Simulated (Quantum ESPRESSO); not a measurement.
# PbSe (Fm-3m): thermal conductivity from displaced supercells, part 2 of 4

Wanted: κ(T) of PbSe with its sensitivity to mesh, solver and scattering.

Measurements to reproduce:
- thermal conductivity 2 W/m/K near room temperature (given in “Combining the AFLOW GIBBS and Elastic Libraries to efficiently and robustly screen thermo-mechanical properties of solids”, 2017, arXiv:1611.05714)
- thermal conductivity 2 W/m/K near room temperature (given in “Predicting the lattice thermal conductivity of solids by solving the Boltzmann transport equation: AFLOW - AAPL an automated, accurate and efficient framework”, 2017, arXiv:1611.05481)

Quantum ESPRESSO 7.5; DFT LDA, scalar-relativistic, plane waves, GBRV ultrasoft pseudopotentials.

So far. Step 2 (A first coarse run): The start is under -2.3 GPa at this level and looks like an insulator or semiconductor on this mesh.

### Step 3. Finding the static equilibrium

The vibrations must be taken about the equilibrium of this functional, not about the starting cell, so the structure is relaxed.

Contents of relax.in:

```
&control
   calculation = 'vc-relax'
   prefix = 'x'
   outdir = './tmp'
   pseudo_dir = './pseudo'
   tprnfor = .true.
   tstress = .true.
   forc_conv_thr = 2.0d-05
   etot_conv_thr = 1.0d-07
   nstep = 40
/
&system
   ibrav = 0
   nat = 2
   ntyp = 2
   ecutwfc = 40.0
   ecutrho = 240.0
   occupations = 'smearing'
   smearing = 'gaussian'
   degauss = 0.002
/
&electrons
   conv_thr = 1.0d-11
   mixing_beta = 0.7
   electron_maxstep = 100
/
&ions
/
&cell
   press_conv_thr = 0.1
/
ATOMIC_SPECIES
 Pb    207.2000  Pb.upf
 Se     78.9710  Se.upf
CELL_PARAMETERS angstrom
     0.000000000    3.060650000    3.060650000
     3.060650000    0.000000000    3.060650000
     3.060650000    3.060650000    0.000000000
ATOMIC_POSITIONS crystal
 Pb     0.000000000   0.000000000   0.000000000
 Se     0.500000000   0.500000000   0.500000000
K_POINTS automatic
 10 10 10 0 0 0
```

On the command line:

```sh
> OMP_NUM_THREADS=1 mpirun -n 8 pw.x -nk 8 -in relax.in > relax.out
```

What it wrote:

```text
[banner, memory and clock lines left out]
Program PWSCF v.7.5

     Message from routine setup:
     using ibrav=0 with symmetry is DISCOURAGED, use correct ibrav instead

     G-vector sticks info

     bravais-lattice index     =            0
     lattice parameter (alat)  =       8.1795  a.u.
     unit-cell volume          =     386.9614 (a.u.)^3
     number of atoms/cell      =            2
     number of atomic types    =            2
     number of electrons       =        20.00
     number of Kohn-Sham states=           14
     kinetic-energy cutoff     =      40.0000  Ry
     charge density cutoff     =     240.0000  Ry
     scf convergence threshold =      1.0E-11
     mixing beta               =       0.7000
     number of iterations used =            8  plain     mixing
     energy convergence thresh.=      1.0E-07
     force convergence thresh. =      2.0E-05
     press convergence thresh. =      1.0E-01
     Exchange-correlation= SLA  PZ   NOGX NOGC
                           (   1   1   0   0   0   0   0)
     nstep                     =           40

     celldm(1)=   8.179515  celldm(2)=   0.000000  celldm(3)=   0.000000
     celldm(4)=   0.000000  celldm(5)=   0.000000  celldm(6)=   0.000000

     crystal axes: (cart. coord. in units of alat)
               a(1) = (   0.000000   0.707107   0.707107 )
               a(2) = (   0.707107   0.000000   0.707107 )
               a(3) = (   0.707107   0.707107   0.000000 )

     reciprocal axes: (cart. coord. in units 2 pi/alat)
               b(1) = ( -0.707107  0.707107  0.707107 )
               b(2) = (  0.707107 -0.707107  0.707107 )
               b(3) = (  0.707107  0.707107 -0.707107 )

     PseudoPot. # 1 for Pb read from file:
     ./pseudo/Pb.upf
     Pseudo is Ultrasoft + core correction, Zval = 14.0
     Using radial grid of  899 points,  6 beta functions with:
                l(1) =   0
                l(2) =   0
                l(3) =   1
                l(4) =   1
                l(5) =   2
                l(6) =   2
     Q(r) pseudized with  6 coefficients,  rinner =    1.000   1.000   1.000
                                                       1.000   1.000

     PseudoPot. # 2 for Se read from file:
     ./pseudo/Se.upf
     Pseudo is Ultrasoft + core correction, Zval =  6.0
     Using radial grid of  877 points,  6 beta functions with:
                l(1) =   0
                l(2) =   0
                l(3) =   1
                l(4) =   1
                l(5) =   2
                l(6) =   2
     Q(r) pseudized with  8 coefficients,  rinner =    1.300   1.300   1.300
                                                       1.300   1.300

     atomic species   valence    mass     pseudopotential
     Pb               14.00   207.20000     Pb( 1.00)
     Se                6.00    78.97100     Se( 1.00)

     48 Sym. Ops., with inversion, found

   Cartesian axes

     site n.     atom                  positions (alat units)
         1        Pb     tau(   1) = (   0.0000000   0.0000000   0.0000000  )
         2        Se     tau(   2) = (   0.7071068   0.7071068   0.7071068  )

     number of k points=    47  Gaussian smearing, width (Ry)=  0.0020
                       cart. coord. in units 2pi/alat
        k(    1) = (   0.0000000   0.0000000   0.0000000), wk =   0.0020000
        k(    2) = (   0.0707107   0.0707107  -0.0707107), wk =   0.0160000
        k(    3) = (   0.1414214   0.1414214  -0.1414214), wk =   0.0160000
        k(    4) = (   0.2121320   0.2121320  -0.2121320), wk =   0.0160000
        k(    5) = (   0.2828427   0.2828427  -0.2828427), wk =   0.0160000
        k(    6) = (  -0.3535534  -0.3535534   0.3535534), wk =   0.0080000
        k(    7) = (   0.1414214  -0.0000000   0.0000000), wk =   0.0120000
        k(    8) = (   0.2121320   0.0707107  -0.0707107), wk =   0.0480000
        k(    9) = (   0.2828427   0.1414214  -0.1414214), wk =   0.0480000
        k(   10) = (   0.3535534   0.2121320  -0.2121320), wk =   0.0480000
        k(   11) = (  -0.2828427  -0.4242641   0.4242641), wk =   0.0480000
        k(   12) = (  -0.2121320  -0.3535534   0.3535534), wk =   0.0480000
        k(   13) = (  -0.1414214  -0.2828427   0.2828427), wk =   0.0480000
        k(   14) = (  -0.0707107  -0.2121320   0.2121320), wk =   0.0480000
        k(   15) = (   0.0000000  -0.1414214   0.1414214), wk =   0.0240000
        k(   16) = (   0.2828427  -0.0000000   0.0000000), wk =   0.0120000
[...]
Dense  grid:    24309 G-vectors     FFT dimensions: (  45,  45,  45)

     Smooth grid:    13323 G-vectors     FFT dimensions: (  36,  36,  36)

     Check: negative core charge=   -0.000003

     Initial potential from superposition of free atoms

     starting charge      19.9981, renormalised to      20.0000

     negative rho (up, down):  1.556E-02 0.000E+00
     Starting wfcs are   13 randomized atomic wfcs +    1 random wfcs

     per-process dynamical memory:    33.4 Mb

     Self-consistent Calculation

     iteration #  1     ecut=    40.00 Ry     beta= 0.70
     Davidson diagonalization with overlap
     ethr =  1.00E-02,  avg # of iterations =  3.7

     Threshold (ethr) on eigenvalues was too large:
     Diagonalizing with lowered threshold

     Davidson diagonalization with overlap
     ethr =  3.53E-04,  avg # of iterations =  1.1

     negative rho (up, down):  1.471E-02 0.000E+00

     total energy              =    -207.26435139 Ry
     estimated scf accuracy    <       0.06930236 Ry

     iteration #  2     ecut=    40.00 Ry     beta= 0.70
     Davidson diagonalization with overlap
     ethr =  3.47E-04,  avg # of iterations =  2.0

     negative rho (up, down):  1.511E-02 0.000E+00

     total energy              =    -207.28137143 Ry
     estimated scf accuracy    <       0.05384238 Ry

     iteration #  3     ecut=    40.00 Ry     beta= 0.70
     Davidson diagonalization with overlap
     ethr =  2.69E-04,  avg # of iterations =  2.0

     negative rho (up, down):  1.505E-02 0.000E+00

     total energy              =    -207.29334848 Ry
     estimated scf accuracy    <       0.00037849 Ry

     iteration #  4     ecut=    40.00 Ry     beta= 0.70
     Davidson diagonalization with overlap
     ethr =  1.89E-06,  avg # of iterations =  4.6

     negative rho (up, down):  1.507E-02 0.000E+00

     total energy              =    -207.29342303 Ry
     estimated scf accuracy    <       0.00000257 Ry

     iteration #  5     ecut=    40.00 Ry     beta= 0.70
     Davidson diagonalization with overlap
     c_bands:  1 eigenvalues not converged
[...]
Dense  grid:    23289 G-vectors     FFT dimensions: (  40,  40,  40)

     Smooth grid:    12627 G-vectors     FFT dimensions: (  36,  36,  36)

     Check: negative core charge=   -0.000003

     Initial potential from superposition of free atoms

     starting charge      19.9981, renormalised to      20.0000

[...]
Starting wfcs are   13 randomized atomic wfcs +    1 random wfcs

     per-process dynamical memory:    32.9 Mb

     Self-consistent Calculation

[...]
c_bands:  1 eigenvalues not converged
     c_bands:  1 eigenvalues not converged
     c_bands:  1 eigenvalues not converged
     c_bands:  1 eigenvalues not converged
[...]
total energy              =    -207.29460944 Ry
[...]
iteration #  4     ecut=    40.00 Ry     beta= 0.70
     Davidson diagonalization with overlap
     ethr =  1.59E-06,  avg # of iterations =  1.9

[...]
total energy              =    -207.29465097 Ry
     estimated scf accuracy    <       0.00000111 Ry

     iteration #  5     ecut=    40.00 Ry     beta= 0.70
     Davidson diagonalization with overlap
     ethr =  5.56E-09,  avg # of iterations = 12.1

[...]
total energy              =    -207.29465673 Ry
     estimated scf accuracy    <       0.00000018 Ry

     iteration #  6     ecut=    40.00 Ry     beta= 0.70
     Davidson diagonalization with overlap
     ethr =  8.88E-10,  avg # of iterations =  4.1

     negative rho (up, down):  1.643E-02 0.000E+00

     total energy              =    -207.29465677 Ry
     estimated scf accuracy    <       0.00000001 Ry

     iteration #  7     ecut=    40.00 Ry     beta= 0.70
     Davidson diagonalization with overlap
     ethr =  5.15E-11,  avg # of iterations =  6.7

     negative rho (up, down):  1.643E-02 0.000E+00

     total energy              =    -207.29465678 Ry
     estimated scf accuracy    <          6.1E-10 Ry

     iteration #  8     ecut=    40.00 Ry     beta= 0.70
     Davidson diagonalization with overlap
     c_bands:  1 eigenvalues not converged
     ethr =  3.03E-12,  avg # of iterations =  5.5

     negative rho (up, down):  1.643E-02 0.000E+00

     total energy              =    -207.29465678 Ry
     estimated scf accuracy    <          1.2E-10 Ry

     iteration #  9     ecut=    40.00 Ry     beta= 0.70
     Davidson diagonalization with overlap
     ethr =  5.94E-13,  avg # of iterations =  4.7

     negative rho (up, down):  1.643E-02 0.000E+00

     total energy              =    -207.29465678 Ry
     estimated scf accuracy    <          8.6E-12 Ry

     iteration # 10     ecut=    40.00 Ry     beta= 0.70
     Davidson diagonalization with overlap
     ethr =  1.00E-13,  avg # of iterations =  3.3

     negative rho (up, down):  1.643E-02 0.000E+00

     total energy              =    -207.29465678 Ry
     estimated scf accuracy    <          6.7E-13 Ry

     iteration # 11     ecut=    40.00 Ry     beta= 0.70
     Davidson diagonalization with overlap
     ethr =  1.00E-13,  avg # of iterations =  1.0

     negative rho (up, down):  1.643E-02 0.000E+00

     End of self-consistent calculation

          k = 0.0000 0.0000 0.0000 (  1591 PWs)   bands (ev):

[...]
k = 0.2868 0.2868-0.2868 (  1586 PWs)   bands (ev):

[...]
k = 0.2151 0.0717-0.0717 (  1575 PWs)   bands (ev):

[...]
k = 0.2868 0.1434-0.1434 (  1584 PWs)   bands (ev):

[...]
k = 0.3585 0.2151-0.2151 (  1590 PWs)   bands (ev):

[...]
k = 0.0000-0.1434 0.1434 (  1560 PWs)   bands (ev):

[...]
k = 0.2868-0.0000 0.0000 (  1571 PWs)   bands (ev):

[...]
k = 0.3585 0.0717-0.0717 (  1581 PWs)   bands (ev):

[...]
k = 0.4302 0.1434-0.1434 (  1590 PWs)   bands (ev):

[...]
k = 0.0000-0.2868 0.2868 (  1580 PWs)   bands (ev):

[...]
k = 0.4302-0.0000 0.0000 (  1588 PWs)   bands (ev):

[...]
k = 0.5020 0.0717-0.0717 (  1592 PWs)   bands (ev):

[...]
k = 0.5737-0.0000 0.0000 (  1596 PWs)   bands (ev):

[...]
k = 0.0000-0.5737 0.5737 (  1596 PWs)   bands (ev):

[...]
k =-0.7171-0.0000-0.0000 (  1588 PWs)   bands (ev):

[...]
k = 0.2868 0.1434 0.0000 (  1583 PWs)   bands (ev):

[...]
k = 0.3585 0.2151-0.0717 (  1582 PWs)   bands (ev):

[...]
k =-0.2151-0.3585 0.5020 (  1578 PWs)   bands (ev):

[...]
k = 0.4302 0.1434 0.0000 (  1587 PWs)   bands (ev):

[...]
k =-0.2151-0.5020 0.6454 (  1594 PWs)   bands (ev):

[...]
k =-0.1434-0.4302 0.5737 (  1585 PWs)   bands (ev):

[...]
k =-0.0717-0.3585 0.5020 (  1578 PWs)   bands (ev):

[...]
k = 0.0000-0.2868 0.4302 (  1590 PWs)   bands (ev):

    -8.3665  -8.3132  -8.2926  -8.2703  -8.2647  -4.3238   0.0498   4.7286
[...]
k =-0.1434-0.5737 0.7171 (  1587 PWs)   bands (ev):

    -8.4328  -8.3126  -8.2886  -8.2551  -8.2499  -4.0544   0.4958   4.0514
[...]
k =-0.0717-0.5020 0.6454 (  1592 PWs)   bands (ev):

    -8.4308  -8.3048  -8.2949  -8.2614  -8.2471  -3.9049   0.3014   3.6843
[...]
k = 0.0000-0.4302 0.5737 (  1590 PWs)   bands (ev):

    -8.4116  -8.3045  -8.2914  -8.2723  -8.2503  -3.9114   0.0585   3.8111
     4.9397   7.0686  10.6779  12.6783  13.6420  15.1807

          k =-0.7171 0.1434 0.0000 (  1594 PWs)   bands (ev):

    -8.4539  -8.3145  -8.2853  -8.2521  -8.2443  -3.8643   0.6346   3.2819
     4.7679   5.7279  12.2844  12.8561  14.3908  14.4942

          k =-0.1434-0.4302 0.7171 (  1586 PWs)   bands (ev):

    -8.4086  -8.3042  -8.2949  -8.2708  -8.2501  -3.9830   0.1099   4.3627
     4.4055   7.3308  10.4418  12.9772  13.1472  15.4150

          k =-0.0717-0.3585 0.6454 (  1588 PWs)   bands (ev):

    -8.4131  -8.3055  -8.2838  -8.2824  -8.2472  -3.8936   0.0962   4.1193
     4.2163   7.6374  10.1393  13.2126  13.3464  15.8174

          k =-0.7171 0.2868-0.0000 (  1598 PWs)   bands (ev):

    -8.4272  -8.2996  -8.2959  -8.2721  -8.2443  -3.8481   0.2667   3.6749
     4.2312   7.2384  10.7417  13.0061  13.7810  15.4969

     the Fermi energy is     8.5406 ev

!    total energy              =    -207.29465678 Ry
     estimated scf accuracy    <          2.6E-15 Ry
     smearing contrib. (-TS)   =      -0.00000503 Ry
     internal energy E=F+TS    =    -207.29465175 Ry

     The total energy is F=E-TS. E is the sum of the following terms:
     one-electron contribution =     -37.48422084 Ry
     hartree contribution      =      31.92664883 Ry
     xc contribution           =     -92.43642617 Ry
     ewald contribution        =    -109.30065358 Ry

     convergence has been achieved in  11 iterations

     negative rho (up, down):  1.643E-02 0.000E+00

     Forces acting on atoms (cartesian axes, Ry/au):

     atom    1 type  1   force =     0.00000000   -0.00000000    0.00000000
     atom    2 type  2   force =    -0.00000000    0.00000000    0.00000000

     Total force =     0.000000     Total SCF correction =     0.000000

     Computing stress (Cartesian axis) and pressure

     negative rho (up, down):  1.643E-02 0.000E+00
          total   stress  (Ry/bohr**3)                   (kbar)     P=        0.10
   0.00000067   0.00000000  -0.00000000            0.10        0.00       -0.00
   0.00000000   0.00000067   0.00000000            0.00        0.10        0.00
  -0.00000000   0.00000000   0.00000067           -0.00        0.00        0.10

     XML data file, charge density, pseudopotentials, collected wavefunctions
```

The job ended after 26 s (8 MPI ranks of Arm Neoverse V1, shared host).

Relaxation path:

| step | energy less that of the first step (eV) | largest force (eV/Å) | volume (Å³) |
| --- | --- | --- | --- |
| 1 | 0.0000 | 0.0000 | 57.34 |
| 2 | -0.0079 | 0.0000 | 56.69 |
| 3 | -0.0152 | 0.0000 | 55.73 |
| 4 | -0.0168 | 0.0000 | 54.95 |
| 5 | -0.0168 | 0.0000 | 54.98 |
| 6 | -0.0168 | 0.0000 | 54.98 |
| 7 | -0.0163 | 0.0000 | 54.98 |

| conventional cell, symmetrised | before | after | change |
| --- | --- | --- | --- |
| a (Å) | 6.121 | 6.036 | -1.4 % |
| b (Å) | 6.121 | 6.036 | -1.4 % |
| c (Å) | 6.121 | 6.036 | -1.4 % |
| volume (Å³/atom) | 28.67 | 27.49 | -4.1 % |

Final coordinates:

```
Pb Se
1.0
     0.00000    3.01809    3.01809
     3.01809    0.00000    3.01809
     3.01809    3.01809    0.00000
Pb Se
1 1
Direct
  0.00000 0.00000 0.00000
  0.50000 0.50000 0.50000
```

Numbers from this step:

| Item | Value |
| --- | --- |
| volume per atom | 27.49 Å³ |
| pressure | 0.01 GPa |
| gap on the k-mesh | 0.04170 eV |

After the last step pw.x solved the final cell once more on a basis chosen for it, which moves the energy without moving the atoms.

(Part 2 of 4 ends here.)

[Logs are printed without paths, hosts, clocks, repeated set-up lines and the standing remarks that a program may print on its own settings, such as how far it seeks lower states.]

[Hosts, paths, dates, database ids (printed as entryN), source tags and the programs' standing remarks are cut or masked in the printed files.]

[A step with changed settings may run another functional than the one named; its input shows which.]

[Of the runs on displaced cells, only some may be shown.]
